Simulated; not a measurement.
# MgF2 (P4_2/mnm): V_F-Lu_Mg, q = 0, part 2 of 2

One charge state (0) of a complex in MgF2 (P4_2/mnm), run in a cell of 72 host atoms with 1 site emptied and Lu put on another atom's site.

Plane-wave PAW DFT, PBEsol; relaxation and single points of a defect supercell.

So far: Starting point; Relaxing the atoms, PBEsol.

**3. Single point**

Level of this step: plane-wave PAW DFT, PBEsol; single point of a neutral defect supercell on the structure relaxed with PBEsol; PAW set soft_1.

The relaxed structure is kept and the sampling changed to a 2×2×2 shifted mesh. This run also reports how far each state near the gap is spread, and the spin density at the nuclei.

The sampling is now a 2×2×2 shifted mesh.

q0_M2.point/input.yaml reads:

```yaml
crystal:
  checkpoint: "../q0_M2.relax.run"
  host: checkpoint
basis:
  ecutwfc: 420
  xc_grid: 2
hamiltonian:
  xc: pbesol
  pseudopotentials: { kind: paw, paw: { folder: soft_1 }, xc_functional: pbe }
kpoints:
  mp_grid: { grid: [2, 2, 2], shift: [0.5, 0.5, 0.5] }
magnetization:
  spin_polarized: true
  initial_magnetization: 2
  spin_locking: { lock_magnetization: hard }
scf:
  occupations: { method: fermi_dirac, width: 0.01 }
  max_iter: 80
output:
  forces: true
  eigenvalues: true
  charged_corrections:
    epsilon: [2.03, 2.03, 2.06]
    static_epsilon: [5.73, 5.73, 4.84]
    defect_position: [0.325866, 0.674134, 0.5]
  eigenstates: { localisation: true }
  populations: true
  efg: {}
  band_densities: [{ bands: [v1, v1] }, { bands: [c1, c1] }]
  write_density: true
  write_potential: true
  volumetric_format: npy
checkpoint:
  read: "../q0_M2.relax.run"
  write: "../q0_M2.point.run"
  compress: false
  write_wavefunctions: false
  write_every: 100000
```

Started as:

```sh
> dft run input.yaml --threads 4 --pin off --max-ram 15073MiB --backend cpu --events-out ev --progress --plain --runs-dir out
```

Numbers of over 12 decimals in the logs are rounded to 6 here.

Output:

```text
[...]
crystal.checkpoint: the structure is that of <dir>, a `relax` run, at its step 9: its result, under pbesol at a charge of 0 e; 71 atoms read, 0 with a starting moment; crystal.structure_sha256 for this input is
Lu: projections on atomic orbitals take those of the free atom [Kr 4d10] 4f14 5s2 5p6 5d1 6s2, of charge +0.00 (hamiltonian.pseudopotentials.projection_atoms); the dataset's partial waves leave at most 4.6e-5 of an orbital's norm unspanned inside its sphere
Lu: output.efg is read without spin–orbit coupling, which moves field gradients at and beside such atoms by some per cent and up to a factor of two; PAW files take it under magnetization.noncollinear and magnetization.spin_orbit
[...]
Crystal: 71 atoms, lattice volume = 791.292 Å³
Basis set: ecut = 420 eV, 15483 PW (Γ), exchange–correlation on 128×128×128 points (8 copies of the dense FFT grid, shifted against one another)
Bands: 364, of which v1, the nominal top of the filled ones, is band 292 counted from 1 (291 counted from 0)
Symmetry: 1 space group operations
[...]
k-points: 4 of 8 (time reversal used)
[...]
Stability of the state it starts from, as read at its close in the collinear treatment: not read negative (Ritz values of 1 − χ₀K, real part plus size of imaginary part, from 1.0 to 1.2, by its mixing steps under no symmetry); [...]
Starting moments: Σ|m| = 2 μB on 71 of 71 sites; this step starts from the density that it was given
[...]
iter 1 solved again at ethr=9.60e-8 eV; its pass at ethr=3.10e-3 eV (dr2=5.61e-4 eV) is discarded
[...]
SCF iter   8: F=-96324.600155 eV  HF=-96324.600155 eV  |F-HF|=5.38e-10  |Δ(HF+E_count)|=   1.15e-8  Δρ=3.41e-7 (↑3.41e-7 ↓3.34e-7)  dr2=2.52e-9  dr2_m=5.25e-11  M=2.000 μB ∫|m|=2.019 μB  ethr=4.17e-12  ⟨swp⟩=7.1  Hψ=15550  notcnv=0
SCF 1 converged in 8 iterations: F = -96324.600155 eV  dr2 = 2.52e-9
[...]
SCF converged after 8 iterations
[...]
Magnetization: 2.0000 μB (293.0000 up, 291.0000 down)
Absolute magnetization: 2.0236 μB (∫|ρ↑−ρ↓|, with the PAW one-centre terms)
[...]
Per-site moments (μB) at R_I (Å): [(0.000575923, 0.819989), (0.000121106, 0.818587), (0.000858688, 0.822846), [... 68 left out ...]
Free energy (F): -96324.600155 eV
[...]
Internal energy: -96324.600155 eV  (E = F + TS)
E sigma→0 (E₀):  -96324.600155 eV
Fermi energy:    9.175579 (↑ 9.773259, ↓ 5.931002) eV
[...]
--- Forces (eV/Å), atoms counted from 1 ---
  atom   1  Mg    -0.00009377    -0.00349979    -0.00389448
  atom   2  Mg     0.00012861    -0.00050390     0.00034916
  [... 9 atoms left out ...]
  atom  12  F     -0.00108218    -0.00023855    -0.00732871
  [... 12 atoms left out ...]
  atom  25  Lu     0.00850850    -0.00796758     0.00425407
  [... 1 atom left out ...]
  atom  27  F     -0.00188241     0.01793709    -0.01471609
  atom  28  F      0.00539965    -0.00469657     0.00893697
  atom  29  F     -0.00380258     0.00314364    -0.00010223
  [... 2 atoms left out ...]
  atom  32  F      0.00445978    -0.00605450    -0.00846483
  [... 1 atom left out ...]
  atom  34  F     -0.01784107     0.00013137     0.01251470
  [... 26 atoms left out ...]
  atom  61  Mg     0.00770317     0.01645659     0.00171395
  [... 3 atoms left out ...]
  atom  65  F     -0.00097278     0.00100637     0.00716910
  [... 1 atom left out ...]
  atom  67  Mg    -0.01732458    -0.00724275    -0.00138493
  [... 4 atoms left out ...]
  max |Σ_I F_I| component: 5.85e-6 eV/Å
--- PAW observables at the nuclei: V_zz in 10²¹ V/m², potentials from the cell's mean, atoms counted from 1 ---
  [... 22 lines on atoms farther from the defect left out ...]
  atom  12  F  V_zz =    -3.986710   η = 0.3827   by run symmetry: allowed
            electrostatic potential = -735.696158 V   contact ρ = 3114.923495 e/Å³   contact ρ_s (e/Å³): all electrons +0.082071, valence +0.090642
  [... 24 lines on atoms farther from the defect left out ...]
  atom  25  Lu V_zz =   -31.659933   η = 0.5908   by run symmetry: allowed
[...]
atom  27  F  V_zz =    -5.319726   η = 0.5690   by run symmetry: allowed
[...]
atom  28  F  V_zz =    -5.425169   η = 0.5574   by run symmetry: allowed
[...]
atom  29  F  V_zz =    -4.893675   η = 0.5116   by run symmetry: allowed
[...]
atom  32  F  V_zz =    -5.427577   η = 0.5558   by run symmetry: allowed
[...]
atom  34  F  V_zz =    -5.316970   η = 0.5691   by run symmetry: allowed
[...]
atom  61  Mg V_zz =    -0.212712   η = 0.9114   by run symmetry: allowed
[...]
atom  65  F  V_zz =    -3.998235   η = 0.3819   by run symmetry: allowed
[...]
atom  67  Mg V_zz =    -0.212978   η = 0.9109   by run symmetry: allowed
[...]
--- Band table (eV; the first three rows and the last of 8) ---
[...]
[... further k-points left out ...]
--- Löwdin populations: 71 sites ---
  site symbol       q [e]    m [muB]
     0     Mg      8.3460     0.0025
     1     Mg      8.3453     0.0010
  [... 9 atoms left out ...]
    11      F      7.7618     0.0021
  [... 12 atoms left out ...]
    24     Lu     24.3533     1.0475
  [... 1 atom left out ...]
    26      F      7.6231     0.0091
    27      F      7.6265     0.0106
    28      F      7.6725     0.0254
  [... 2 atoms left out ...]
    31      F      7.6266     0.0106
  [... 1 atom left out ...]
    33      F      7.6232     0.0092
  [... 26 atoms left out ...]
    60     Mg      8.4925     0.1845
  [... 3 atoms left out ...]
    64      F      7.7619     0.0021
  [... 1 atom left out ...]
    66     Mg      8.4925     0.1845
  [... 4 atoms left out ...]
  spilling = 0.004544 (of n_electrons = 584.000000)
--- Band densities, each state counted as filled ---
  window                                       electrons  max residual (eV)  cut levels
  bands: [v1, v1]                    1.000000 + 1.000000             3.6e-4           0
  bands: [c1, c1]                    1.000000 + 1.000000             1.8e-4           0
```

The job ended after 3.6 min (4 threads of Arm Neoverse V2, shared host; peak memory 5.5 GiB).

In the SCF lines HF is the Harris–Foulkes energy and dr2 the Hartree energy of the density residual, in eV; the loop may stop once dr2 is under the threshold and the program's other checks hold. Hψ counts applications of the Hamiltonian.

Under PBEsol at a 2×2×2 shifted mesh the largest force component on this structure is 0.02 eV/Å.

States next to the filling edge at the first k-point, on the run's own zero (eigenstates.tsv). The participation number counts the atoms that a state is spread over, of 71; bands count from 0.

| spin | band | energy (eV) | occupation | participation | largest share on | share |
| --- | --- | --- | --- | --- | --- | --- |
| down | 285 | 2.765 | 1.00 | 1.0 | Lu25 | 0.98 |
| down | 286 | 2.853 | 1.00 | 1.1 | Lu25 | 0.96 |
| down | 287 | 2.919 | 1.00 | 1.1 | Lu25 | 0.95 |
| down | 288 | 2.995 | 1.00 | 1.1 | Lu25 | 0.95 |
| down | 289 | 3.001 | 1.00 | 1.2 | Lu25 | 0.90 |
| down | 290 | 3.003 | 1.00 | 1.1 | Lu25 | 0.95 |
| down | 291 | 8.848 | 0.00 | 9.7 | Lu25 | 0.22 |
| down | 292 | 10.278 | 0.00 | 55.9 | Lu25 | 0.06 |
| down | 293 | 10.876 | 0.00 | 10.8 | Lu25 | 0.27 |
| down | 294 | 10.988 | 0.00 | 7.4 | Lu25 | 0.34 |
| down | 295 | 11.121 | 0.00 | 4.3 | Lu25 | 0.46 |
| up | 287 | 2.855 | 1.00 | 1.1 | Lu25 | 0.94 |
| up | 288 | 2.908 | 1.00 | 1.1 | Lu25 | 0.95 |
| up | 289 | 2.929 | 1.00 | 1.1 | Lu25 | 0.94 |
| up | 290 | 2.977 | 1.00 | 1.2 | Lu25 | 0.90 |
| up | 291 | 7.025 | 1.00 | 6.3 | Lu25 | 0.28 |
| up | 292 | 9.500 | 1.00 | 5.4 | Lu25 | 0.38 |
| up | 293 | 10.044 | 0.00 | 17.1 | Lu25 | 0.21 |
| up | 294 | 10.427 | 0.00 | 7.9 | Lu25 | 0.34 |
| up | 295 | 10.816 | 0.00 | 4.0 | Lu25 | 0.48 |
| up | 296 | 11.153 | 0.00 | 41.5 | Lu25 | 0.09 |
| up | 297 | 11.335 | 0.00 | 45.5 | Lu25 | 0.08 |

Under PBEsol at the first k-point of a 2×2×2 shifted mesh, the highest filled state is spin up, spread over 5 of 71 atoms, and the lowest empty one, 0.65 eV below it, is spin down, spread over 10 of 71 atoms.

Löwdin populations of the atoms near the centre, and their excess over far atoms of the same element, which can also hold differences between inequivalent host sites (the log counts sites from 0):

| atom | distance from the centre (Å) | electrons | excess |
| --- | --- | --- | --- |
| Lu25 | 0.64 | 24.353 | - |
| F27 | 2.37 | 7.623 | -0.153 |
| F34 | 2.38 | 7.623 | -0.153 |
| F28 | 2.39 | 7.627 | -0.150 |
| F32 | 2.39 | 7.627 | -0.150 |
| Mg61 | 2.75 | 8.492 | 0.147 |
| Mg67 | 2.76 | 8.492 | 0.147 |
| F29 | 2.95 | 7.673 | -0.104 |

The largest moments in the atoms' spheres: Lu25 0.19, Mg61 0.04, Mg67 0.04, F47 0.02, F22 0.02, F33 0.02 μB.

Isotropic hyperfine couplings from the contact spin densities (Fermi contact term with core polarisation, no dipolar part), the largest:

| atom | isotope | distance from the centre (Å) | contact spin density (e/Å³) | A (MHz) |
| --- | --- | --- | --- | --- |
| Lu25 | 175Lu | 0.64 | 25.7 | 972.1 |
| F22 | 19F | 3.32 | 0.839 | 261.5 |
| F33 | 19F | 3.32 | 0.838 | 261.4 |
| F47 | 19F | 3.53 | 0.504 | 157.2 |
| F9 | 19F | 3.43 | 0.481 | 150.0 |
| F70 | 19F | 3.44 | 0.481 | 149.9 |
| F15 | 19F | 3.41 | 0.450 | 140.2 |
| F64 | 19F | 3.41 | 0.449 | 140.0 |
| F29 | 19F | 2.95 | 0.243 | 75.9 |
| F32 | 19F | 2.39 | 0.174 | 54.1 |

Spin density in the ab plane at fractional z = 0.500, through the centre, with atoms of Mg and F and Lu within 0.45 Å of it.

Ten even steps from '_' (-0.01 e/Å³) to '@' (0.11 e/Å³), each cell a mean:
```
____________________________________________________
__......____________________________________________
____::==..__________________....____________________
____....__......______________..____________________
________..--==..________..__________________________
______..::==::__::............______________________
________..____==::__::--::::....____________________
____________::::__::****==--::..____________________
______________..--##@@%%**==::..____________________
____________..::++%%@@@@##==::..____________________
__________....--++##%%%%**==::..____________________
____________..::--++++++==::..______________________
____________....::------::....::..__________________
____....______............__--%%..__________________
______..__________......____::--::..________________
________________________________....________________
____________________________________________________
____________________________________________________
____________________________________________________
____________________________________________________
____________________________________________________
____________________________________________________
____________________________________________________
____________________________________________________
```
Columns run along a (9.3 Å), rows up along b (9.3 Å). Atoms in or near the plane, at fractional coordinates: Mg at (0.25, 0.25), F at (0.40, 0.10), F at (0.10, 0.41), Lu at (0.28, 0.72), F at (0.10, 0.90), Mg at (0.75, 0.25), F at (0.90, 0.10), F at (0.60, 0.41), Mg at (0.75, 0.75), F at (0.90, 0.60), F at (0.59, 0.90).

Valence density in the ab plane at fractional z = 0.500, through the centre, with atoms of Mg and F and Lu within 0.45 Å of it. It is the smooth field of the valence electrons, not physical close to the nuclei.

Ten steps, logarithmic in the rise over the least value, from '_' (0 e/Å³) to '@' (41 e/Å³), each cell a mean:
```
__::----..________________..::--::..________________
..==****--..______________::++**++::________________
..==##**==..______________::++##**--..______________
..::====::......__________..--++==::________________
____......::====--..________........--++++..________
________..==##%%##==..____________..**%%%%--________
________..++%%@@%%==..______________++####::________
__________--**%%**--..______________..--::..::::::..
__________..--==--..______________________..==**++::
..________________________________________::++##**--
__________________________________________..==++++::
____....______________________....__________..::::..
..::====::________________..::==--..________________
..==****==..______________::++##**--..______________
..==****==..______________::++##**--..______________
__::----::....____________..::==--::....____________
____....__--++++..____________......--**++..________
__________++%%%%==________________..**%%##--________
__________==####--__________________++##**::________
__________..::::..::::::..__________..::::..::::::..
________________..==**++--________________..==**++::
..______________::++##**--..______________::++##**--
________________..--++==::________________..==++==::
__________________..::....__________________..::....
```
Columns run along a (9.3 Å), rows up along b (9.3 Å). Atoms in or near the plane, at fractional coordinates: Mg at (0.25, 0.25), F at (0.40, 0.10), F at (0.10, 0.41), Lu at (0.28, 0.72), F at (0.10, 0.90), Mg at (0.75, 0.25), F at (0.90, 0.10), F at (0.60, 0.41), Mg at (0.75, 0.75), F at (0.90, 0.60), F at (0.59, 0.90).

Electrostatic potential energy in the ab plane at fractional z = 0.500, through the centre, with atoms of Mg and F and Lu within 0.45 Å of it. With pseudopotentials it is smooth inside the atoms' cores, unlike the true potential.

Ten even steps from '0' (-63 eV) to '9' (11 eV), each cell a mean:
```
98779999999999878999999999
95336999999998534899999999
95336999999998423799999999
98568988889999756887889999
99998754578999999852378999
99998400148999999710048999
99997300037999999730058999
99998510158999999875688889
99998755689999999998885448
99999988899999999999984237
99999999999999999999996458
99999999999999999999999899
98668999999999867999999999
95336999999999533799999999
96336999999999533799999999
99778878899999866887789999
99998523689999999841278999
99997100489999999710048999
99998300589999999720058999
99998756888899999875688889
99999989863489999998995348
99999999842369999999984236
99999999974589999999996458
99999999999999999999999999
```
Columns run along a (9.3 Å; values clipped at the 3rd and 97th percentile), rows up along b (9.3 Å). Atoms in or near the plane, at fractional coordinates: Mg at (0.25, 0.25), F at (0.40, 0.10), F at (0.10, 0.41), Lu at (0.28, 0.72), F at (0.10, 0.90), Mg at (0.75, 0.25), F at (0.90, 0.10), F at (0.60, 0.41), Mg at (0.75, 0.75), F at (0.90, 0.60), F at (0.59, 0.90).

From the caveats of place-levels on the PBEsol run of this state at a 2×2×2 shifted mesh, each cut to its opening words:

- charge 0 (2 μB): its displacements don't fall off away from the defect: farther atoms stand 0.014 Å off the host's places
- charge 0 (2 μB): its moments are held at its close (magnetization.spin_locking), by a field of 0.328 eV a Bohr magneton, and its energy and levels are of the state that this [...]

**4. Outcome**

```yaml
charge: 0
total_moment: 2.00 μB, locked in the input
energy_over_the_lowest_state_of_this_charge_uncorrected: 1.55 eV
energy_gained_in_the_first_finished_relaxation_of_this_state_as_set_up: 2.33 eV, from the randomly displaced start
largest_displacement_from_the_ideal_sites: 0.36 Å
atoms_nearest_to_the_centre: Lu 0.64, F 2.37, F 2.38, F 2.39, F 2.39, Mg 2.75, Mg 2.76 Å
highest_filled_state_at_the_first_k_point: spin up, spread over 5 of 71 atoms
lowest_empty_state_at_the_first_k_point: 0.65 eV below it, spin down, spread over 10 of 71 atoms
largest_contact_hyperfine_coupling: 972 MHz (175Lu, Lu25)
```

At charge 0 the cell relaxes by 2.33 eV from its start (a figure that depends in part on that start) in its first finished relaxation; after the last one (PBEsol) atoms stand up to 0.36 Å from the ideal sites; at the first k-point the highest filled state is spread over 5 of 71 atoms and the lowest empty one lies 0.65 eV below it. place-levels (PBEsol) holds charge 0 at 0 μB (lowest) and 2 μB (1.55 eV over the lowest), and puts (+1/0) at 5.19 eV and (0/−1) at 6.95 eV (with band filling) above the valence top, with a gap of 6.89 eV. Another run of this charge, with another spin or start, lies 1.55 eV lower under PBEsol at a 2×2×2 shifted mesh, so this is not the ground state. The energy fell by 2.333 eV from the randomly displaced start; against the sites as typed, Lu25 ends farthest off, by 0.36 Å, once the mean shift is taken out. Keep in mind: PBEsol makes the gap too small and tends to spread out bound carriers; spin–orbit coupling, which can matter with heavy atoms, is left out.

[Logs are printed without paths, hosts, clocks, repeated set-up lines and the standing remarks that a program may print on its own settings, such as how far it seeks lower states.]

[Hosts, paths, dates, database ids (printed as entryN), source tags and the programs' standing remarks are cut or masked in the printed files.]

[A defect's name tells the site on which it was built; relaxed atoms can leave that site.]

[For some hosts the program warned that the k-mesh of the response run may be too coarse for force constants and the static dielectric constant; such warnings are not shown here.]
